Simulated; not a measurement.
## Charge state −1 of H_i (bond centre, by C) in SiC (F-43m)

One charge state (−1) of a hydrogen interstitial in SiC (F-43m), run in a cell of 54 host atoms with 1 H put in.

Method: plane-wave PAW DFT, r2SCAN; relaxation and single points of a defect supercell at fixed charge in a uniform background.

## Step 1: Starting point

The cell holds 55 atoms: 27 Si, 27 C and 1 H. Cell: a = 9.242 Å, b = 9.242 Å, c = 9.242 Å, α = 60.0°, β = 60.0°, γ = 60.0°. It derives from SiC (space group F-43m). Nearest the centre at fractional (0.375, 0.375, 0.542): H55 at 0.00 Å, Si29 at 0.94 Å, C28 at 0.94 Å, C30 at 2.37 Å, C24 at 2.37 Å, C12 at 2.37 Å, Si33 at 2.37 Å, Si45 at 2.37 Å. The cell carries charge −1.

The host's dielectric constants go in as inputs: 7.01 for the electrons alone, 10.34 with the ions, computed on the host (DFPT, PBEsol, on the LDA cell), and a cell off the functional's own equilibrium shifts the ionic part.

The cell's shortest repeat is 9.2 Å.

## Step 2: Relaxing the atoms, r2SCAN

Each atom starts 0.05 Å or so off its site in a random direction: a symmetric start keeps its symmetry, and would miss off-centre moves and Jahn–Teller distortions. Forces are taken on a 2×2×2 shifted mesh. The cell holds 1 electron more than the neutral one, with a uniform background that keeps it neutral on the whole.

The input, qm1.relax/input.yaml:

```yaml
crystal:
  lattice:
    - [0.0, 6.53484224, 6.53484224]
    - [6.53484224, 0.0, 6.53484224]
    - [6.53484224, 6.53484224, 0.0]
  atoms:
    - { symbol: Si, position: [0.0, 0.0, 0.0] }
    - { symbol: C, position: [0.08333333, 0.08333333, 0.08333333] }
    - { symbol: Si, position: [0.0, 0.0, 0.33333333] }
    - { symbol: C, position: [0.08333333, 0.08333333, 0.41666667] }
    - { symbol: Si, position: [0.0, 0.0, 0.66666667] }
    - { symbol: C, position: [0.08333333, 0.08333333, 0.75] }
    - { symbol: Si, position: [0.0, 0.33333333, 0.0] }
    - { symbol: C, position: [0.08333333, 0.41666667, 0.08333333] }
    - { symbol: Si, position: [0.0, 0.33333333, 0.33333333] }
    - { symbol: C, position: [0.08333333, 0.41666667, 0.41666667] }
    - { symbol: Si, position: [0.0, 0.33333333, 0.66666667] }
    - { symbol: C, position: [0.08333333, 0.41666667, 0.75] }
    - { symbol: Si, position: [0.0, 0.66666667, 0.0] }
    - { symbol: C, position: [0.08333333, 0.75, 0.08333333] }
    - { symbol: Si, position: [0.0, 0.66666667, 0.33333333] }
    - { symbol: C, position: [0.08333333, 0.75, 0.41666667] }
    - { symbol: Si, position: [0.0, 0.66666667, 0.66666667] }
    - { symbol: C, position: [0.08333333, 0.75, 0.75] }
    - { symbol: Si, position: [0.33333333, 0.0, 0.0] }
    - { symbol: C, position: [0.41666667, 0.08333333, 0.08333333] }
    - { symbol: Si, position: [0.33333333, 0.0, 0.33333333] }
    - { symbol: C, position: [0.41666667, 0.08333333, 0.41666667] }
    - { symbol: Si, position: [0.33333333, 0.0, 0.66666667] }
    - { symbol: C, position: [0.41666667, 0.08333333, 0.75] }
    - { symbol: Si, position: [0.33333333, 0.33333333, 0.0] }
    - { symbol: C, position: [0.41666667, 0.41666667, 0.08333333] }
    - { symbol: Si, position: [0.33333333, 0.33333333, 0.33333333] }
    - { symbol: C, position: [0.41666667, 0.41666667, 0.41666667] }
    - { symbol: Si, position: [0.33333333, 0.33333333, 0.66666667] }
    - { symbol: C, position: [0.41666667, 0.41666667, 0.75] }
    - { symbol: Si, position: [0.33333333, 0.66666667, 0.0] }
    - { symbol: C, position: [0.41666667, 0.75, 0.08333333] }
    - { symbol: Si, position: [0.33333333, 0.66666667, 0.33333333] }
    - { symbol: C, position: [0.41666667, 0.75, 0.41666667] }
    - { symbol: Si, position: [0.33333333, 0.66666667, 0.66666667] }
    - { symbol: C, position: [0.41666667, 0.75, 0.75] }
    - { symbol: Si, position: [0.66666667, 0.0, 0.0] }
    - { symbol: C, position: [0.75, 0.08333333, 0.08333333] }
    - { symbol: Si, position: [0.66666667, 0.0, 0.33333333] }
    - { symbol: C, position: [0.75, 0.08333333, 0.41666667] }
    - { symbol: Si, position: [0.66666667, 0.0, 0.66666667] }
    - { symbol: C, position: [0.75, 0.08333333, 0.75] }
    - { symbol: Si, position: [0.66666667, 0.33333333, 0.0] }
    - { symbol: C, position: [0.75, 0.41666667, 0.08333333] }
    - { symbol: Si, position: [0.66666667, 0.33333333, 0.33333333] }
    - { symbol: C, position: [0.75, 0.41666667, 0.41666667] }
    - { symbol: Si, position: [0.66666667, 0.33333333, 0.66666667] }
    - { symbol: C, position: [0.75, 0.41666667, 0.75] }
    - { symbol: Si, position: [0.66666667, 0.66666667, 0.0] }
    - { symbol: C, position: [0.75, 0.75, 0.08333333] }
    - { symbol: Si, position: [0.66666667, 0.66666667, 0.33333333] }
    - { symbol: C, position: [0.75, 0.75, 0.41666667] }
    - { symbol: Si, position: [0.66666667, 0.66666667, 0.66666667] }
    - { symbol: C, position: [0.75, 0.75, 0.75] }
    - { symbol: H, position: [0.375, 0.375, 0.541667] }
  host:
    repeats: [3, 3, 3]
    atoms:
      - { symbol: Si, position: [0.0, 0.0, 0.0] }
      - { symbol: C, position: [0.25, 0.25, 0.25] }
total_charge: -1
basis:
  ecutwfc: 500
  xc_grid: 2
hamiltonian:
  xc: r2scan
kpoints:
  mp_grid: { grid: [2, 2, 2], shift: [0.5, 0.5, 0.5] }
scf:
  occupations: { method: fixed }
  max_iter: 60
output:
  forces: true
  charged_corrections:
    epsilon: 7.01
    static_epsilon: 10.34
    defect_position: [0.375, 0.375, 0.541667]
relax:
  f_tol: 0.02
  max_steps: 80
  random_displacement: { amplitude: 0.05, seed: 2476 }
checkpoint:
  write: "../qm1.relax.run"
  compress: false
  write_wavefunctions: true
  write_every: 100000
```

The run is started by

```sh
> dft run input.yaml --threads 4 --pin off --max-ram 7536MiB --backend cpu --events-out ev --progress --plain --runs-dir out
```

Numbers of over 12 decimals in the logs are rounded to 6 here.

Output:

```text
[... repeated set-up lines and file paths are left out, and long positions are rounded to six places ...]
Engine: dft, aarch64-unknown-linux-gnu
Pseudopotentials: kind: paw
Pseudopotential: Si, paw, valence charge 4, recommended cutoff 500 eV (meta_gga), Si.paw
Pseudopotential: C, paw, valence charge 4, recommended cutoff 500 eV (meta_gga), C.paw
Pseudopotential: H, paw, valence charge 1, recommended cutoff 500 eV (meta_gga), H.paw
Functional definition: r2SCAN
  parameter k0 = 0.174
  parameter k1 = 0.065
  parameter a1 = 4.9479
  exchange = r2scan_x(k0 = k0, k1 = k1, a1 = a1)
  correlation = r2scan_c
Crystal: 55 atoms, lattice volume = 558.130 Å³
Basis set: ecut = 500 eV, 14163 PW (Γ), exchange–correlation on 144×144×144 points (8 copies of the dense FFT grid, shifted against one another)
Bands: 164, of which v1, the nominal top of the filled ones, is band 109 counted from 1 (108 counted from 0)
Symmetry: 1 space group operations
k-points: 4 of 8 (time reversal used)
Non-local potential: Si, projectors of the file, l = 0: 2, l = 1: 2, l = 2: 2
Non-local potential: C, projectors of the file, l = 0: 2, l = 1: 2, l = 2: 1
Non-local potential: H, projectors of the file, l = 0: 2, l = 1: 1
PAW form: soft (Blöchl's): semilocal exchange-correlation on the pseudo side does not see the compensation charge
PAW frozen core: Si, regenerated for the run's functional (the file was generated under x = pbe(κ = 0.804, μ = 0.219515), c = pbe(β = 0.066725))
PAW frozen core: C, regenerated for the run's functional (the file was generated under x = pbe(κ = 0.804, μ = 0.219515), c = pbe(β = 0.066725))
PAW one-centre angular grid: Si, 302 points (default); XC on 160 Gauss nodes
PAW one-centre angular grid: C, 302 points (default); XC on 239 of its mesh's 2573 points in the sphere
PAW one-centre angular grid: H, 302 points (default); XC on 160 Gauss nodes
Initial density: superposition of atomic densities (neutral atoms scaled as one to the charged cell's electrons: chi_scale 0, normalization atom), corrected by the library's trained network
Initial wavefunctions: pseudopotential atomic-orbital guess
Functional: x = r2scan, c = r2scan; τ floored in thin density (d = 2e-4 eV/Å³)
SCF iter   1: F=—  HF=-24052.920792 eV  |F-HF|=—  |Δ(HF+E_count)|=         —  Δρ=1.58e-2  dr2=2.86e0  dr2_τ=5.15e0  ethr=1.77e-3  ⟨swp⟩=5.0  Hψ=2335  notcnv=0  defer=212
preconditioner: auto → Resta (q_TF=auto, 2.333 Å⁻¹)  ε∞=4.2  [insulator: Δε(μ)=0.125 eV  Ē_g=12.901 eV  n_scr=112 (ndim 8)  ℏωp=23.2 eV  f_vac=0.000  ε∞_Penn≈4.2]
SCF iter   2: F=—  HF=-24053.270048 eV  |F-HF|=—  |Δ(HF+E_count)|=   3.49e-1  Δρ=7.87e-3  dr2=4.17e-1  dr2_τ=1.74e-2  ethr=1.31e-3  ⟨swp⟩=3.0  Hψ=1137  notcnv=0  defer=212
SCF iter   3: F=—  HF=-24053.161104 eV  |F-HF|=—  |Δ(HF+E_count)|=   1.09e-1  Δρ=2.50e-3  dr2=2.22e-2  dr2_τ=1.54e-3  ethr=1.91e-4  ⟨swp⟩=3.0  Hψ=911  notcnv=0  defer=212
SCF iter   4: F=—  HF=-24053.160954 eV  |F-HF|=—  |Δ(HF+E_count)|=   1.50e-4  Δρ=5.46e-4  dr2=1.30e-3  dr2_τ=2.12e-4  ethr=1.02e-5  ⟨swp⟩=2.8  Hψ=907  notcnv=0  defer=212
SCF iter   5: F=—  HF=-24053.160945 eV  |F-HF|=—  |Δ(HF+E_count)|=   8.98e-6  Δρ=1.33e-4  dr2=8.78e-5  dr2_τ=9.26e-6  ethr=5.94e-7  ⟨swp⟩=2.0  Hψ=1092  notcnv=0  defer=212
SCF iter   6: F=-24053.160985 eV  HF=-24053.160983 eV  |F-HF|=1.77e-6  |Δ(HF+E_count)|=   3.83e-5  Δρ=3.08e-5  dr2=3.59e-6  dr2_τ=3.38e-7  ethr=4.59e-9  ⟨swp⟩=5.0  Hψ=2171  notcnv=0
SCF 1 converged in 6 iterations: F = -24053.160985 eV  dr2 = 3.59e-6
  greatest PAW one-centre occupation: 0.690 electrons in one spin orbital (limit 2), on the Si atom at site 28 (counted from 0), in its partial waves of l = 0
relax step   1: F+E_penalty+E_count = -24053.16098477 eV  Δ(F+E_penalty+E_count) = +0.000e0 eV  max|allowed force component| = 3.322e1 eV/Å  Δτ_max = 0.0000 Å  (6 SCF iters, dr2 threshold 1.00e-5 eV, accepted)
[... the SCF cycles and remarks between the steps are left out from here to the last step ...]
relax step   2: F+E_penalty+E_count = -24062.63119970 eV  Δ(F+E_penalty+E_count) = -9.470e0 eV  max|allowed force component| = 1.218e1 eV/Å  Δτ_max = 0.1219 Å  (6 SCF iters, dr2 threshold 1.00e-4 eV, accepted)
relax step   3: F+E_penalty+E_count = -24065.96724651 eV  Δ(F+E_penalty+E_count) = -3.336e0 eV  max|allowed force component| = 5.227e0 eV/Å  Δτ_max = 0.1852 Å  (6 SCF iters, dr2 threshold 1.00e-4 eV, accepted)
relax step   4: F+E_penalty+E_count = -24067.29313677 eV  Δ(F+E_penalty+E_count) = -1.326e0 eV  max|allowed force component| = 1.651e0 eV/Å  Δτ_max = 0.1968 Å  (6 SCF iters, dr2 threshold 1.00e-4 eV, accepted)
relax step   5: F+E_penalty+E_count = -24067.59600323 eV  Δ(F+E_penalty+E_count) = -3.029e-1 eV  max|allowed force component| = 8.633e-1 eV/Å  Δτ_max = 0.1913 Å  (5 SCF iters, dr2 threshold 1.00e-4 eV, accepted)
relax step   6: F+E_penalty+E_count = -24067.65589828 eV  Δ(F+E_penalty+E_count) = -5.990e-2 eV  max|allowed force component| = 4.013e-1 eV/Å  Δτ_max = 0.0803 Å  (4 SCF iters, dr2 threshold 7.44e-5 eV, accepted)
relax step   7: F+E_penalty+E_count = -24067.66565949 eV  Δ(F+E_penalty+E_count) = -9.761e-3 eV  max|allowed force component| = 6.296e-2 eV/Å  Δτ_max = 0.0363 Å  (4 SCF iters, dr2 threshold 3.48e-5 eV, accepted)
relax step   8: F+E_penalty+E_count = -24067.66656200 eV  Δ(F+E_penalty+E_count) = -9.025e-4 eV  max|allowed force component| = 5.191e-2 eV/Å  Δτ_max = 0.0120 Å  (5 SCF iters, accepted)
SCF iter   1: F=—  HF=-24067.667329 eV  |F-HF|=—  |Δ(HF+E_count)|=         —  Δρ=2.17e-4  dr2=3.77e-4  dr2_τ=2.75e-4  ethr=1.42e-6  ⟨swp⟩=4.0  Hψ=1297  notcnv=0  defer=212
SCF iter   2: F=—  HF=-24067.667259 eV  |F-HF|=—  |Δ(HF+E_count)|=   7.02e-5  Δρ=1.14e-4  dr2=7.77e-5  dr2_τ=7.64e-7  ethr=1.73e-7  ⟨swp⟩=2.2  Hψ=824  notcnv=0  defer=203
SCF iter   3: F=—  HF=-24067.667005 eV  |F-HF|=—  |Δ(HF+E_count)|=   2.53e-4  Δρ=2.02e-5  dr2=1.70e-6  dr2_τ=1.23e-7  ethr=3.57e-8  ⟨swp⟩=2.0  Hψ=793  notcnv=0  defer=196
SCF iter   4: F=—  HF=-24067.667006 eV  |F-HF|=—  |Δ(HF+E_count)|=   4.70e-7  Δρ=5.65e-6  dr2=1.76e-7  dr2_τ=1.17e-8  ethr=7.79e-10  ⟨swp⟩=2.0  Hψ=876  notcnv=0  defer=196
SCF iter   5: F=-24067.667006 eV  HF=-24067.667006 eV  |F-HF|=2.35e-9  |Δ(HF+E_count)|=   4.95e-8  Δρ=1.17e-6  dr2=1.09e-8  dr2_τ=7.34e-10  ethr=4.59e-11  ⟨swp⟩=4.0  Hψ=1833  notcnv=0
SCF 9 converged in 5 iterations: F = -24067.667006 eV  dr2 = 1.09e-8
relax step   9: F+E_penalty+E_count = -24067.66700567 eV  Δ(F+E_penalty+E_count) = -4.437e-4 eV  max|allowed force component| = 1.403e-2 eV/Å  Δτ_max = 0.0036 Å  (5 SCF iters, accepted)
NSCF: frozen V_eff on 4 k-points
the band table was solved once a step of the walk had ended and its energy, with any forces and stress, was formed, with the checks that follow a solve (3737 applications of the Hamiltonian). They found nothing against the state; [...]
iter 1 solved again at ethr=5.04e-12 eV; its pass at ethr=3.10e-3 eV (dr2=1.10e-8 eV) is discarded
SCF iter   1: F=—  HF=-24067.667006 eV  |F-HF|=—  |Δ(HF+E_count)|=         —  Δρ=1.17e-6  dr2=1.09e-8  dr2_τ=7.34e-10  ethr=5.04e-12  ⟨swp⟩=1.0  Hψ=1828  notcnv=0
SCF iter   2: F=-24067.667006 eV  HF=-24067.667006 eV  |F-HF|=1.20e-9  |Δ(HF+E_count)|=   1.01e-9  Δρ=6.41e-7  dr2=2.02e-9  dr2_τ=7.83e-11  ethr=5.02e-12  ⟨swp⟩=3.0  Hψ=1348  notcnv=0
SCF 10 converged in 2 iterations: F = -24067.667006 eV  dr2 = 2.02e-9
NSCF: frozen V_eff on 4 k-points
the band table was solved once a step of the walk had ended and its energy, with any forces and stress, was formed, with the checks that follow a solve (2378 applications of the Hamiltonian). They found nothing against the state; [...]
SCF converged after 2 iterations
Free energy (F): -24067.667006 eV
Harris-Foulkes:  -24067.667006 eV  (|F-HF|=1.20e-9)
Internal energy: -24067.667006 eV  (E = F + TS)
E sigma→0 (E₀):  -24067.667006 eV
Fermi energy:    11.123107 eV
--- Per-component energies (eV) ---
  E_band       = 695.577322
  E_kinetic    = 3717.347147
  E_local      = -2828.363884  (includes V_loc(G=0)·N_el)
  E_nonlocal   = 1368.548909
  E_hartree    = 886.195639
  E_xc         = -2760.558308
  E_vxc        = -3238.021021  (∫ρ·V_xc dr)
  E_paw        = -16749.927186  (= ΣΔE_a)
  E_vpaw       = -249.040224  (= ΣTr[D̂ρ^β])
  E_aug_tail   = -0.000290  (compensation charges beyond the density's cutoff)
  E_vtau       = 152.715440  (kinetic-family band-sum trace: ∫τ·v_τ [+ j·A + Jᵃ·Aᵃ] dr)
  E_ewald      = -7698.176451
  E_core_change = -2.732581  (= ΣΔE_core)
  E_smearing   = -0.000000  (= −TS)
  E_closure    = 0.000000  (closes the sum)
  E_deformation_potential = -18.146029  (in the stress; not in F)
  Σ components = -24067.667006   (vs F -24067.667006, Δ=0.00e0)
--- Forces (eV/Å), atoms counted from 1 ---
  atom   1  Si     0.00337342     0.00504668     0.00274848
  atom   2  C     -0.00438169    -0.00555145    -0.00521129
  [... 9 atoms left out ...]
  atom  12  C     -0.00389334     0.00571204    -0.00367821
  [... 11 atoms left out ...]
  atom  24  C      0.00548436    -0.00388593    -0.01225895
  [... 2 atoms left out ...]
  atom  27  Si    -0.00051814     0.00189163     0.00053428
  atom  28  C      0.00680069    -0.01192314    -0.00668334
  atom  29  Si     0.00272473     0.00402409     0.00092153
  atom  30  C      0.00787036    -0.00077030    -0.00592691
  [... 2 atoms left out ...]
  atom  33  Si     0.00060106     0.00204032     0.00043464
  [... 11 atoms left out ...]
  atom  45  Si    -0.00153259     0.01385842     0.00122358
  [... 1 atom left out ...]
  atom  47  Si     0.00078790    -0.00084554     0.00153253
  [... 7 atoms left out ...]
  atom  55  H      0.00052538     0.00296571     0.00069126
  max |Σ_I F_I| component: 3.17e-3 eV/Å
--- Charged-cell corrections in eV (Makov–Payne, q = -1.000 e, ε = 10.340) ---
  F (periodic)     = -24067.667006  (uncorrected; the corrections below are reported, never added to it)
  E_corr1          = +0.244266  (monopole, q²α_M/2εL)
  F Makov-Payne    = -24067.422740  (F + E_corr1; no measured alignment; for a localised charge, not one spread in a band: unchecked)
  no potential alignment in this run, which stands beside a crystal: run the host's input off dft write-host-input, and read the two finished runs by dft place-levels (neither reads a slab, a wire or a sheet, whose cell leaves a vacuum)
--- Band table (eV) ---
  k-point 0: bands = ["-6.7734", "-5.6842", "-5.0887", "-4.9643", [... 156 left out ...] "18.2561", "18.3741", "18.3899", "18.4818"]
  k-point 1: bands = ["-6.4060", "-6.0408", "-5.6707", "-5.3439", [... 156 left out ...] "18.0385", "18.1167", "18.2042", "18.2815"]
  [... further k-points left out ...]
--- Relaxed structure (9 steps of the walk, 9 accepted, 0 SCFs on fresh bases) ---
  F+E_penalty+E_count = -24067.66700567 eV   max|allowed force component| = 1.403e-2 eV/Å
  atoms:
    - { symbol: Si, position: [-0.001264, 0.000182, 0.001354] }
    - { symbol: C, position: [0.079669, 0.081112, 0.087489] }
    [... 9 atoms left out ...]
    - { symbol: C, position: [0.074476, 0.420607, 0.752162] }
    [... 11 atoms left out ...]
    - { symbol: C, position: [0.419195, 0.075994, 0.752083] }
    [... 2 atoms left out ...]
    - { symbol: Si, position: [0.333135, 0.334550, 0.326164] }
    - { symbol: C, position: [0.426807, 0.428143, 0.384124] }
    - { symbol: Si, position: [0.301462, 0.302926, 0.759770] }
    - { symbol: C, position: [0.419017, 0.420400, 0.751538] }
    [... 2 atoms left out ...]
    - { symbol: Si, position: [0.333140, 0.673035, 0.326461] }
    [... 11 atoms left out ...]
    - { symbol: Si, position: [0.671586, 0.334539, 0.326525] }
    [... 1 atom left out ...]
    - { symbol: Si, position: [0.665899, 0.334204, 0.665975] }
    [... 7 atoms left out ...]
    - { symbol: H, position: [0.378001, 0.379887, 0.527228] }
```

It took 3.6 min on 4 threads of Arm Neoverse V1, shared host; peak memory 2.8 GiB.

Relaxation path:

```
step  energy less that of the first step (eV)  largest force component (eV/Å)
   1                                   0.0000                         33.2183
   2                                  -9.4702                         12.1762
   3                                 -12.8063                          5.2268
   4                                 -14.1322                          1.6513
   5                                 -14.4350                          0.8633
   6                                 -14.4949                          0.4013
   7                                 -14.5047                          0.0630
   8                                 -14.5056                          0.0519
   9                                 -14.5060                          0.0140
```

The atoms that moved most (Å, from the sites as typed, ahead of the random displacement, the mean shift of all atoms taken out):

```
atom      dx      dy      dz  length
Si29   0.403   0.403  -0.403   0.698
 C28  -0.144  -0.144   0.145   0.250
 H55  -0.069  -0.072   0.055   0.114
Si27  -0.046  -0.046   0.010   0.065
Si33  -0.010  -0.044   0.044   0.063
Si45  -0.043  -0.010   0.044   0.062
 C12   0.033  -0.041  -0.029   0.060
 C24  -0.041   0.033  -0.028   0.060
```

The largest force component ends at 0.0140 eV/Å, within the tolerance of 0.02 eV/Å. The energy fell by 14.51 eV, counted from the randomly displaced start.

Neighbours of H55 at the end:

```
atom  distance (Å)
 C28         1.080
Si29         1.755
Si27         2.350
Si33         2.361
Si45         2.363
 C12         2.495
 C24         2.497
 C30         2.507
```

Among the bonds that opened: Si29–C28 1.89 to 2.83 Å.

Among the atoms that came to bonding distance: Si29–Si7 2.53 Å (from 3.08); Si29–Si19 2.53 Å (from 3.08); Si29–Si25 2.53 Å (from 3.08).

(Part 1 of 2 ends here.)

[Logs are printed without paths, hosts, clocks, repeated set-up lines and the standing remarks that a program may print on its own settings, such as how far it seeks lower states.]

[Hosts, paths, dates, database ids (printed as entryN), source tags and the programs' standing remarks are cut or masked in the printed files.]

[A defect's name tells the site on which it was built; relaxed atoms can leave that site.]

[For some hosts the program warned that the k-mesh of the response run may be too coarse for force constants and the static dielectric constant; such warnings are not shown here.]
